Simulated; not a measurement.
# Sb_O in LiTaO3 (R3c), charge 0

Aim: the structure, spin and electronic states of Sb_O in LiTaO3 (R3c) with charge 0. The model is a cell of 80 host atoms with 1 O taken out and 1 Sb put in.

Program: an electronic-structure code. Level of theory: plane-wave PAW DFT, PBEsol; relaxation and single points of a defect supercell. Results are calculated unless marked as measured.

## Step 1: Starting point

The cell holds 80 atoms: 16 Li, 16 Ta, 47 O and 1 Sb. Its edges and angles: a = 10.934 Å, b = 10.934 Å, c = 10.934 Å, α = 56.1°, β = 56.1°, γ = 56.1°. It derives from LiTaO3 (space group R3c). Nearest the centre at fractional (0.682, 0.362, 0.559): Sb56 at 0.00 Å, Ta3 at 1.92 Å, Li42 at 2.04 Å, Ta54 at 2.06 Å, Li51 at 2.28 Å, O58 at 2.72 Å, O57 at 2.72 Å, O15 at 2.79 Å.

As a file:

```xyz
80
Lattice="5.1392 2.9671 9.1830 -5.1392 2.9671 9.1830 0.0000 -5.9342 9.1830" Properties=species:S:1:pos:R:3 pbc="T T T"
Li    0.0000    0.0000    3.8900
Li    0.0000    0.0000   10.7772
Ta    0.0000    0.0000   13.7634
Ta    0.0000    0.0000    6.8761
O     0.6359    1.5305    7.8359
O    -0.9262    1.2690    5.5401
O     1.5621    0.1676    5.5401
O    -0.6359   -1.4367    5.5401
O    -1.6434   -0.2145    7.8359
O     1.0075   -1.3160    7.8359
Li    0.0000   -2.9671    8.4815
Li    0.0000   -2.9671   15.3687
Ta    0.0000   -2.9671   18.3549
Ta    0.0000   -2.9671   11.4676
O     0.6359   -1.4367   12.4274
O    -0.9262   -1.6981   10.1316
O     1.5621   -2.7995   10.1316
O    -0.6359   -4.4038   10.1316
O    -1.6434   -3.1816   12.4274
O     1.0075   -4.2831   12.4274
Li   -2.5696    1.4836    8.4815
Li   -2.5696    1.4836   15.3687
Ta   -2.5696    1.4836   18.3549
Ta   -2.5696    1.4836   11.4676
O    -1.9337    3.0140   12.4274
O    -3.4958    2.7526   10.1316
O    -1.0075    1.6512   10.1316
O    -3.2055    0.0469   10.1316
O    -4.2130    1.2690   12.4274
O    -1.5621    0.1676   12.4274
Li   -2.5696   -1.4836   13.0730
Li   -2.5696   -1.4836   19.9602
Ta   -2.5696   -1.4836   22.9464
Ta   -2.5696   -1.4836   16.0591
O    -1.9337    0.0469   17.0189
O    -3.4958   -0.2145   14.7231
O    -1.0075   -1.3160   14.7231
O    -3.2055   -2.9202   14.7231
O    -4.2130   -1.6981   17.0189
O    -1.5621   -2.7995   17.0189
Li    2.5696    1.4836    8.4815
Li    2.5696    1.4836   15.3687
Ta    2.5696    1.4836   18.3549
Ta    2.5696    1.4836   11.4676
O     3.2055    3.0140   12.4274
O     1.6434    2.7526   10.1316
O     4.1317    1.6512   10.1316
O     1.9337    0.0469   10.1316
O     0.9262    1.2690   12.4274
O     3.5771    0.1676   12.4274
Li    2.5696   -1.4836   13.0730
Li    2.5696   -1.4836   19.9602
Ta    2.5696   -1.4836   22.9464
Ta    2.5696   -1.4836   16.0591
O     3.2055    0.0469   17.0189
Sb    1.6434   -0.2145   14.7231
O     4.1317   -1.3160   14.7231
O     1.9337   -2.9202   14.7231
O     0.9262   -1.6981   17.0189
O     3.5771   -2.7995   17.0189
Li    0.0000    2.9671   13.0730
Li    0.0000    2.9671   19.9602
Ta    0.0000    2.9671   22.9464
Ta    0.0000    2.9671   16.0591
O     0.6359    4.4976   17.0189
O    -0.9262    4.2362   14.7231
O     1.5621    3.1347   14.7231
O    -0.6359    1.5305   14.7231
O    -1.6434    2.7526   17.0189
O     1.0075    1.6512   17.0189
Li    0.0000    0.0000   17.6645
Li    0.0000    0.0000   24.5517
Ta    0.0000    0.0000   27.5379
Ta    0.0000    0.0000   20.6506
O     0.6359    1.5305   21.6104
O    -0.9262    1.2690   19.3146
O     1.5621    0.1676   19.3146
O    -0.6359   -1.4367   19.3146
O    -1.6434   -0.2145   21.6104
O     1.0075   -1.3160   21.6104
```

Screening for the image-charge correction: ε∞ = (5.06, 5.06, 5.17), ε0 = (42.66, 42.66, 37.55), from a response run on this crystal (DFPT, PBEsol) at that run's own cell.

The cell's shortest repeat is 10.3 Å.

Spin is on, and the cell's moment is fixed at 1 μB.

## Step 2: Relaxing the atoms, PBEsol

Each atom starts 0.05 Å or so off its site in a random direction. Forces are taken at one point at (¼, ¼, ¼). The electron count is odd, so at least one spin is unpaired; this run locks the moment at 1 μB.

File q0_M1.relax/input.yaml:

```yaml
crystal:
  lattice:
    - [2.56960308, 1.48356101, 4.59149847]
    - [-2.56960308, 1.48356101, 4.59149847]
    - [0.0, -2.96712207, 4.59149845]
  atoms:
    - { symbol: Li, position: [0.28240328, 0.28240328, 0.28240328] }
    - { symbol: Li, position: [0.78240328, 0.78240328, 0.78240328] }
    - { symbol: Ta, position: [0.99919127, 0.99919127, 0.99919127] }
    - { symbol: Ta, position: [0.49919127, 0.49919127, 0.49919127] }
    - { symbol: O, position: [0.86454189, 0.61706691, 0.22499564] }
    - { symbol: O, position: [0.36454189, 0.72499564, 0.11706691] }
    - { symbol: O, position: [0.72499564, 0.11706691, 0.36454189] }
    - { symbol: O, position: [0.11706691, 0.36454189, 0.72499564] }
    - { symbol: O, position: [0.22499564, 0.86454189, 0.61706691] }
    - { symbol: O, position: [0.61706691, 0.22499564, 0.86454189] }
  supercell: [2, 2, 2]
  defects: [{ substitution: { at: 55, symbol: Sb } }]
basis:
  ecutwfc: 420
  xc_grid: 2
hamiltonian:
  xc: pbesol
kpoints:
  mp_grid: { grid: [1, 1, 1], shift: [0.25, 0.25, 0.25] }
magnetization:
  spin_polarized: true
  initial_magnetization: 1
  spin_locking: { lock_magnetization: hard }
scf:
  occupations: { method: fixed }
  max_iter: 100
output:
  forces: true
  charged_corrections:
    epsilon: [5.06, 5.06, 5.17]
    static_epsilon: [42.66, 42.66, 37.55]
relax:
  f_tol: 0.02
  max_steps: 80
  random_displacement: { amplitude: 0.05, seed: 5632 }
checkpoint:
  write: "../q0_M1.relax.run"
  compress: false
  write_wavefunctions: true
  write_every: 100000
```

Run with:

```
dft run input.yaml --threads 4 --pin off --max-ram 7536MiB --backend cpu --events-out ev --progress --plain --runs-dir out
```

Numbers of over 12 decimals in the logs are rounded to 6 here.

What it wrote:

```text
[... repeated set-up lines and file paths are left out, and long positions are rounded to six places ...]
Engine: dft, aarch64-unknown-linux-gnu
Pseudopotentials: kind: paw
Pseudopotential: Li, paw, valence charge 3, recommended cutoff 420 eV (normal), Li.paw
Pseudopotential: Ta, paw, valence charge 13, recommended cutoff 420 eV (normal), Ta.paw
Pseudopotential: O, paw, valence charge 6, recommended cutoff 420 eV (normal), O.paw
Pseudopotential: Sb, paw, valence charge 15, recommended cutoff 420 eV (normal), Sb.paw
Functional definition: PBEsol
  exchange = pbesol_x
  correlation = pbesol_c
Crystal: 80 atoms, lattice volume = 840.170 Å³
Basis set: ecut = 420 eV, 16399 PW (Γ), exchange–correlation on 150×150×150 points (8 copies of the dense FFT grid, shifted against one another)
Bands: 357, of which v1, the nominal top of the filled ones, is band 277 counted from 1 (276 counted from 0)
Symmetry: 1 space group operations
k-points: 1
Non-local potential: Li, projectors of the file, l = 0: 3, l = 1: 2, l = 2: 1
Non-local potential: Ta, projectors of the file, l = 0: 3, l = 1: 2, l = 2: 2, l = 3: 1
Non-local potential: O, projectors of the file, l = 0: 2, l = 1: 2, l = 2: 1
Non-local potential: Sb, projectors of the file, l = 0: 2, l = 1: 2, l = 2: 2, l = 3: 2
PAW form: soft (Blöchl's): semilocal exchange-correlation on the pseudo side does not see the compensation charge
PAW frozen core: Ta, regenerated for the run's functional, and the local potential with it (the file was generated under x = pbe(κ = 0.804, μ = 0.219515), c = pbe(β = 0.066725))
PAW frozen core: O, regenerated for the run's functional, and the local potential with it (the file was generated under x = pbe(κ = 0.804, μ = 0.219515), c = pbe(β = 0.066725))
PAW frozen core: Sb, regenerated for the run's functional, and the local potential with it (the file was generated under x = pbe(κ = 0.804, μ = 0.219515), c = pbe(β = 0.066725))
PAW one-centre angular grid: Li, 110 points (default); XC on 64 Gauss nodes
PAW one-centre angular grid: Ta, 590 points (default); XC on 64 Gauss nodes
PAW one-centre angular grid: O, 110 points (default); XC on 64 Gauss nodes
PAW one-centre angular grid: Sb, 590 points (default); XC on 64 Gauss nodes
Initial density: superposition of atomic densities (chi_scale 0.1, normalization cell, long waves kept (reshape's long-wave potential 0.53 eV rms))
Starting moments: Σ|m| = 1 μB on 80 of 80 sites
Initial wavefunctions: pseudopotential atomic-orbital guess
Functional: x = pbesol(κ = 0.804, μ = 0.123457), c = pbesol(β = 0.046)
SCF iter   1: F=—  HF=-193010.459389 eV  |F-HF|=—  |Δ(HF+E_count)|=         —  Δρ=3.50e-2 (↑3.33e-2 ↓3.50e-2)  dr2=8.16e1  dr2_m=1.88e-1  M=1.000 μB ∫|m|=1.047 μB  β_m=0.30  ethr=3.10e-3  ⟨swp⟩=5.0  Hψ=2284  notcnv=0  defer=156
preconditioner: auto → Resta (q_TF=auto, 2.545 Å⁻¹)  ε∞=5.0  [insulator: Δε(μ)=0.039 eV  Ē_g=12.491 eV  n_scr=234 (ndim 8)  ℏωp=25.1 eV  f_vac=0.000  ε∞_Penn≈5.0]
spin=Collinear: Resta preconditioning applied to the charge; magnetization (m = ρ↑ − ρ↓) channel mixes plain (no charge-response kernel on spin).
SCF iter   2: F=—  HF=-192999.778032 eV  |F-HF|=—  |Δ(HF+E_count)|=    1.07e1  Δρ=2.31e-2 (↑2.28e-2 ↓2.31e-2)  dr2=2.65e1  dr2_m=7.75e-2  M=1.000 μB ∫|m|=1.076 μB  β_m=0.48  ethr=3.10e-3  ⟨swp⟩=3.0  Hψ=1248  notcnv=0  defer=153
SCF iter   3: F=—  HF=-192995.319127 eV  |F-HF|=—  |Δ(HF+E_count)|=    4.46e0  Δρ=1.25e-2 (↑1.20e-2 ↓1.25e-2)  dr2=4.70e0  dr2_m=4.01e-2  M=1.000 μB ∫|m|=1.108 μB  β_m=0.48  ethr=3.10e-3  ⟨swp⟩=3.0  Hψ=1148  notcnv=0  defer=151
SCF iter   4: F=—  HF=-192994.574767 eV  |F-HF|=—  |Δ(HF+E_count)|=   7.44e-1  Δρ=4.68e-3 (↑4.30e-3 ↓4.68e-3)  dr2=5.82e-1  dr2_m=1.72e-2  M=1.000 μB ∫|m|=1.112 μB  β_m=0.58  ethr=8.50e-4  ⟨swp⟩=2.5  Hψ=1038  notcnv=0  defer=155
SCF iter   5: F=—  HF=-192994.559940 eV  |F-HF|=—  |Δ(HF+E_count)|=   1.48e-2  Δρ=1.74e-3 (↑1.44e-3 ↓1.74e-3)  dr2=7.98e-2  dr2_m=3.39e-3  M=1.000 μB ∫|m|=1.093 μB  β_m=0.70  ethr=1.05e-4  ⟨swp⟩=3.0  Hψ=963  notcnv=0  defer=157
SCF iter   6: F=—  HF=-192994.581813 eV  |F-HF|=—  |Δ(HF+E_count)|=   2.19e-2  Δρ=8.82e-4 (↑8.82e-4 ↓8.72e-4)  dr2=2.43e-2  dr2_m=1.26e-4  M=1.000 μB ∫|m|=1.072 μB  β_m=0.66  ethr=1.44e-5  ⟨swp⟩=2.5  Hψ=1049  notcnv=0  defer=157
SCF iter   7: F=—  HF=-192994.582025 eV  |F-HF|=—  |Δ(HF+E_count)|=   2.12e-4  Δρ=3.04e-4 (↑3.02e-4 ↓3.04e-4)  dr2=3.22e-3  dr2_m=1.63e-5  M=1.000 μB ∫|m|=1.067 μB  β_m=0.71  ethr=4.40e-6  ⟨swp⟩=2.0  Hψ=929  notcnv=0  defer=157
SCF iter   8: F=—  HF=-192994.583224 eV  |F-HF|=—  |Δ(HF+E_count)|=   1.20e-3  Δρ=1.16e-4 (↑1.06e-4 ↓1.16e-4)  dr2=4.58e-4  dr2_m=5.46e-6  M=1.000 μB ∫|m|=1.065 μB  β_m=0.77  ethr=5.83e-7  ⟨swp⟩=2.0  Hψ=908  notcnv=0  defer=155
SCF iter   9: F=—  HF=-192994.583422 eV  |F-HF|=—  |Δ(HF+E_count)|=   1.98e-4  Δρ=6.65e-5 (↑5.76e-5 ↓6.65e-5)  dr2=1.24e-4  dr2_m=2.16e-6  M=1.000 μB ∫|m|=1.065 μB  β_m=0.72  ethr=8.28e-8  ⟨swp⟩=2.0  Hψ=959  notcnv=0  defer=155
SCF iter  10: F=—  HF=-192994.583435 eV  |F-HF|=—  |Δ(HF+E_count)|=   1.35e-5  Δρ=2.05e-5 (↑2.05e-5 ↓1.96e-5)  dr2=1.29e-5  dr2_m=1.51e-7  M=1.000 μB ∫|m|=1.065 μB  β_m=0.72  ethr=2.24e-8  ⟨swp⟩=2.0  Hψ=933  notcnv=0  defer=155
SCF iter  11: F=-192994.583438 eV  HF=-192994.583438 eV  |F-HF|=2.41e-7  |Δ(HF+E_count)|=   2.72e-6  Δρ=8.96e-6 (↑8.73e-6 ↓8.96e-6)  dr2=2.75e-6  dr2_m=3.38e-8  M=1.000 μB ∫|m|=1.065 μB  ethr=1.81e-9  ⟨swp⟩=3.5  Hψ=1765  notcnv=0
SCF 1 converged in 11 iterations: F = -192994.583438 eV  dr2 = 2.75e-6
  greatest PAW one-centre occupation: 1.006 electrons in one spin orbital (limit 2), on the Sb atom at site 55 (counted from 0), in its partial waves of l = 2
relax step   1: F+E_penalty+E_count = -192994.58343789 eV  Δ(F+E_penalty+E_count) = +0.000e0 eV  max|allowed force component| = 2.937e1 eV/Å  Δτ_max = 0.0000 Å  (11 SCF iters, dr2 threshold 1.00e-5 eV, accepted)
[... the SCF cycles and remarks between the steps are left out from here to the last step ...]
relax step   2: F+E_penalty+E_count = -193002.04757219 eV  Δ(F+E_penalty+E_count) = -7.464e0 eV  max|allowed force component| = 7.568e0 eV/Å  Δτ_max = 0.1949 Å  (8 SCF iters, dr2 threshold 1.00e-4 eV, accepted)
relax step   3: F+E_penalty+E_count = -193006.51280619 eV  Δ(F+E_penalty+E_count) = -4.465e0 eV  max|allowed force component| = 3.494e0 eV/Å  Δτ_max = 0.1948 Å  (7 SCF iters, dr2 threshold 1.00e-4 eV, accepted)
relax step   4: F+E_penalty+E_count = -193008.41719368 eV  Δ(F+E_penalty+E_count) = -1.904e0 eV  max|allowed force component| = 2.019e0 eV/Å  Δτ_max = 0.1949 Å  (6 SCF iters, dr2 threshold 1.00e-4 eV, accepted)
[...]
relax step   7: F+E_penalty+E_count = -193009.88111688 eV  Δ(F+E_penalty+E_count) = -1.591e-1 eV  max|allowed force component| = 2.963e-1 eV/Å  Δτ_max = 0.2000 Å  (7 SCF iters, dr2 threshold 2.16e-5 eV, accepted)
relax step   8: F+E_penalty+E_count = -193009.94632206 eV  Δ(F+E_penalty+E_count) = -6.521e-2 eV  max|allowed force component| = 2.486e-1 eV/Å  Δτ_max = 0.1957 Å  (7 SCF iters, dr2 threshold 1.44e-5 eV, accepted)
relax step   9: F+E_penalty+E_count = -193009.85136772 eV  Δ(F+E_penalty+E_count) = +9.495e-2 eV  max|allowed force component| = 6.687e-1 eV/Å  Δτ_max = 0.2000 Å  (7 SCF iters, dr2 threshold 4.12e-5 eV, rejected (line search))
relax step  10: F+E_penalty+E_count = -193010.00353338 eV  Δ(F+E_penalty+E_count) = -5.721e-2 eV  max|allowed force component| = 9.711e-2 eV/Å  Δτ_max = 0.0979 Å  (10 SCF iters, accepted)
relax step  11: F+E_penalty+E_count = -193010.00591162 eV  Δ(F+E_penalty+E_count) = -2.378e-3 eV  max|allowed force component| = 8.514e-2 eV/Å  Δτ_max = 0.0206 Å  (6 SCF iters, dr2 threshold 1.44e-6 eV, accepted)
relax step  12: F+E_penalty+E_count = -193010.00837936 eV  Δ(F+E_penalty+E_count) = -2.468e-3 eV  max|allowed force component| = 3.435e-2 eV/Å  Δτ_max = 0.0085 Å  (5 SCF iters, dr2 threshold 1.11e-6 eV, accepted)
relax step  13: F+E_penalty+E_count = -193010.00875057 eV  Δ(F+E_penalty+E_count) = -3.712e-4 eV  max|allowed force component| = 4.100e-2 eV/Å  Δτ_max = 0.0219 Å  (7 SCF iters, accepted)
relax step  14: F+E_penalty+E_count = -193010.00997483 eV  Δ(F+E_penalty+E_count) = -1.224e-3 eV  max|allowed force component| = 2.719e-2 eV/Å  Δτ_max = 0.0097 Å  (7 SCF iters, accepted)
relax step  15: F+E_penalty+E_count = -193010.01081163 eV  Δ(F+E_penalty+E_count) = -8.368e-4 eV  max|allowed force component| = 2.912e-2 eV/Å  Δτ_max = 0.0176 Å  (7 SCF iters, accepted)
relax step  16: F+E_penalty+E_count = -193010.01142111 eV  Δ(F+E_penalty+E_count) = -6.095e-4 eV  max|allowed force component| = 2.149e-2 eV/Å  Δτ_max = 0.0252 Å  (7 SCF iters, accepted)
SCF iter   1: F=—  HF=-193010.011765 eV  |F-HF|=—  |Δ(HF+E_count)|=         —  Δρ=1.85e-4 (↑1.76e-4 ↓1.85e-4)  dr2=9.46e-4  dr2_m=5.90e-6  M=1.000 μB ∫|m|=1.067 μB  β_m=0.30  ethr=1.51e-6  ⟨swp⟩=4.0  Hψ=1401  notcnv=0  defer=157
SCF iter   2: F=—  HF=-193010.011663 eV  |F-HF|=—  |Δ(HF+E_count)|=   1.02e-4  Δρ=1.21e-4 (↑1.14e-4 ↓1.21e-4)  dr2=3.56e-4  dr2_m=2.91e-6  M=1.000 μB ∫|m|=1.067 μB  β_m=0.51  ethr=1.71e-7  ⟨swp⟩=2.0  Hψ=742  notcnv=0  defer=148
SCF iter   3: F=—  HF=-193010.011603 eV  |F-HF|=—  |Δ(HF+E_count)|=   6.00e-5  Δρ=3.92e-5 (↑3.70e-5 ↓3.92e-5)  dr2=4.81e-5  dr2_m=3.58e-7  M=1.000 μB ∫|m|=1.067 μB  β_m=0.56  ethr=6.44e-8  ⟨swp⟩=2.0  Hψ=1059  notcnv=0  defer=148
SCF iter   4: F=—  HF=-193010.011701 eV  |F-HF|=—  |Δ(HF+E_count)|=   9.74e-5  Δρ=9.99e-6 (↑9.99e-6 ↓9.96e-6)  dr2=3.73e-6  dr2_m=1.83e-8  M=1.000 μB ∫|m|=1.067 μB  β_m=0.70  ethr=8.70e-9  ⟨swp⟩=2.0  Hψ=1059  notcnv=0  defer=148
SCF iter   5: F=—  HF=-193010.011700 eV  |F-HF|=—  |Δ(HF+E_count)|=   2.60e-7  Δρ=4.44e-6 (↑4.42e-6 ↓4.44e-6)  dr2=6.24e-7  dr2_m=1.53e-9  M=1.000 μB ∫|m|=1.067 μB  β_m=0.71  ethr=6.74e-10  ⟨swp⟩=2.0  Hψ=1071  notcnv=0  defer=148
SCF iter   6: F=—  HF=-193010.011700 eV  |F-HF|=—  |Δ(HF+E_count)|=   2.18e-8  Δρ=2.14e-6 (↑2.09e-6 ↓2.14e-6)  dr2=1.37e-7  dr2_m=3.05e-10  M=1.000 μB ∫|m|=1.067 μB  β_m=0.69  ethr=1.13e-10  ⟨swp⟩=2.0  Hψ=1059  notcnv=0  defer=148
SCF iter   7: F=-193010.011700 eV  HF=-193010.011700 eV  |F-HF|=8.15e-10  |Δ(HF+E_count)|=   8.29e-9  Δρ=7.08e-7 (↑6.94e-7 ↓7.08e-7)  dr2=1.63e-8  dr2_m=5.00e-11  M=1.000 μB ∫|m|=1.067 μB  ethr=1.81e-11  ⟨swp⟩=3.0  Hψ=1665  notcnv=0
SCF 17 converged in 7 iterations: F = -193010.011700 eV  dr2 = 1.63e-8
relax step  17: F+E_penalty+E_count = -193010.01170036 eV  Δ(F+E_penalty+E_count) = -2.792e-4 eV  max|allowed force component| = 1.695e-2 eV/Å  Δτ_max = 0.0133 Å  (7 SCF iters, accepted)
NSCF: frozen V_eff on 1 k-points
the band table was solved once a step of the walk had ended and its energy, with any forces and stress, was formed, with the checks that follow a solve (3087 applications of the Hamiltonian). They found nothing against the state; [...]
SCF converged after 7 iterations
Stability checked in part: among states of this total moment the steps that led to this state did not find it unstable. No probe was made; neither looks for a lower state of another moment (fixed_total_moment; see scf.lower_state_search)
Magnetization: 1.0000 μB (277.0000 up, 276.0000 down)
Absolute magnetization: 1.0734 μB (∫|ρ↑−ρ↓|, with the PAW one-centre terms)
Spin contamination: 0.0022 ħ² per cell (⟨S²⟩ above its minimum at these occupations)
Per-site moments (μB) at R_I (Å): [(1.778865018247105e-6, 0.841074), (7.148166123065197e-5, 0.832711), (0.028015, 0.771051), [... 77 left out ...]
Free energy (F): -193010.011700 eV
Harris-Foulkes:  -193010.011700 eV  (|F-HF|=8.15e-10)
Internal energy: -193010.011700 eV  (E = F + TS)
E sigma→0 (E₀):  -193010.011700 eV
Fermi energy:    11.242580 (↑ 11.242580, ↓ 10.445545) eV
--- Per-component energies (eV) ---
  E_band       = -4657.035896
  E_kinetic    = 14637.585763
  E_local      = -32329.840829  (includes V_loc(G=0)·N_el)
  E_nonlocal   = 2384.256137
  E_hartree    = 11421.919186
  E_xc         = -7207.269147
  E_vxc        = -7976.865824  (∫ρ·V_xc dr)
  E_paw        = -144346.772035  (= ΣΔE_a)
  E_vpaw       = -4216.127343  (= ΣTr[D̂ρ^β])
  E_aug_tail   = 0.118412  (compensation charges beyond the density's cutoff)
  E_ewald      = -37575.417919
  E_core_change = 5.408732  (= ΣΔE_core)
  E_smearing   = -0.000000  (= −TS)
  E_closure    = 0.000000  (closes the sum)
  Σ components = -193010.011700   (vs F -193010.011700, Δ=0.00e0)
--- Forces (eV/Å), atoms counted from 1 ---
  atom   1  Li    -0.00020178     0.00071213     0.00023551
  atom   2  Li     0.00043973     0.00157647     0.00267988
  atom   3  Ta     0.00352385     0.01370251    -0.00147577
  [... 11 atoms left out ...]
  atom  15  O      0.00087347    -0.01265527    -0.00410584
  [... 26 atoms left out ...]
  atom  42  Li    -0.00160159     0.00069373    -0.00583585
  [... 8 atoms left out ...]
  atom  51  Li    -0.00006669    -0.00000053    -0.00493801
  [... 2 atoms left out ...]
  atom  54  Ta    -0.00114923    -0.00541985     0.00100190
  atom  55  O     -0.00131854     0.00065245     0.00515180
  atom  56  Sb    -0.00242690     0.00708525    -0.00523774
  atom  57  O     -0.00376562    -0.00190495     0.00243520
  atom  58  O     -0.00005836    -0.00368712     0.00353385
  atom  59  O     -0.00172188     0.00041259    -0.00000692
  [... 21 atoms left out ...]
  max |Σ_I F_I| component: 2.84e-5 eV/Å
--- Band table (eV) ---
  k-point 0 ↑: bands = ["-58.8423", "-58.8363", "-58.8094", "-58.7915", [... 349 left out ...] "18.2877", "18.3249", "18.3890", "18.4304"]
  k-point 0 ↓: bands = ["-58.8412", "-58.8355", "-58.8041", "-58.7831", [... 349 left out ...] "18.3197", "18.3369", "18.4150", "18.4430"]
--- Relaxed structure (17 steps of the walk, 16 accepted, 0 SCFs on fresh bases) ---
  F+E_penalty+E_count = -193010.01170036 eV   max|allowed force component| = 1.695e-2 eV/Å
  atoms:
    - { symbol: Li, position: [0.135713, 0.141842, 0.148929] }
    - { symbol: Li, position: [0.387885, 0.391784, 0.388902] }
    - { symbol: Ta, position: [0.465871, 0.524438, 0.497400] }
    [... 11 atoms left out ...]
    - { symbol: O, position: [0.424686, 0.315138, 0.611816] }
    [... 26 atoms left out ...]
    - { symbol: Li, position: [0.986836, 0.410745, 0.269548] }
    [... 8 atoms left out ...]
    - { symbol: Li, position: [0.615240, 0.137636, 0.647464] }
    [... 2 atoms left out ...]
    - { symbol: Ta, position: [0.748293, 0.241941, 0.775357] }
    - { symbol: O, position: [0.930852, 0.303071, 0.646322] }
    - { symbol: Sb, position: [0.759178, 0.356277, 0.483035] }
    - { symbol: O, position: [0.878387, 0.036988, 0.703376] }
    - { symbol: O, position: [0.560954, 0.182645, 0.859864] }
    - { symbol: O, position: [0.610036, 0.433662, 0.810131] }
    [... 21 atoms left out ...]
```

Run time: 7.1 min. Hardware: 4 threads of Arm Neoverse V2, shared host; peak memory 3.5 GiB; 28 min of CPU time.

Step by step:

```csv
step,energy less that of the first step (eV),largest force component (eV/Å)
1,0.0000,29.3651
2,-7.4641,7.5676
3,-11.9294,3.4938
4,-13.8338,2.0190
5,-14.7691,0.8973
6,-15.1385,0.3630
7,-15.2977,0.2963
8,-15.3629,0.2486
9,-15.2679,0.6687
10,-15.4201,0.0971
11,-15.4225,0.0851
12,-15.4249,0.0344
13,-15.4253,0.0410
14,-15.4265,0.0272
15,-15.4274,0.0291
16,-15.4280,0.0215
17,-15.4283,0.0170
```

Relaxation step 9 was tried and not accepted.

The atoms that moved most (Å, from the sites as typed, ahead of the random displacement, the mean shift of all atoms taken out):

```csv
atom,dx,dy,dz,length
Li42,0.388,1.060,-0.061,1.131
Sb56,0.424,0.654,-0.046,0.781
O55,0.018,-0.225,0.246,0.333
Ta3,-0.304,-0.017,-0.104,0.322
Li51,-0.118,-0.128,-0.216,0.277
O57,0.189,-0.146,0.140,0.277
O49,-0.172,0.021,-0.209,0.271
O8,0.243,0.076,-0.004,0.255
```

The largest force component ends at 0.0170 eV/Å, within the tolerance of 0.02 eV/Å. The energy fell by 15.43 eV, counted from the randomly displaced start.

Neighbours of Sb56 at the end:

```csv
atom,distance (Å)
Li42,2.370
Ta3,2.621
Ta54,2.660
O50,2.677
Li51,2.769
O70,2.785
O55,2.900
O49,2.914
O8,2.923
O57,2.954
O67,2.962
```

(Continued in part 2 of 2.)

[Logs are printed without paths, hosts, clocks, repeated set-up lines and the standing remarks that a program may print on its own settings, such as how far it seeks lower states.]

[Hosts, paths, dates, database ids (printed as entryN), source tags and the programs' standing remarks are cut or masked in the printed files.]

[A defect's name tells the site on which it was built; relaxed atoms can leave that site.]

[For some hosts the program warned that the k-mesh of the response run may be too coarse for force constants and the static dielectric constant; such warnings are not shown here.]
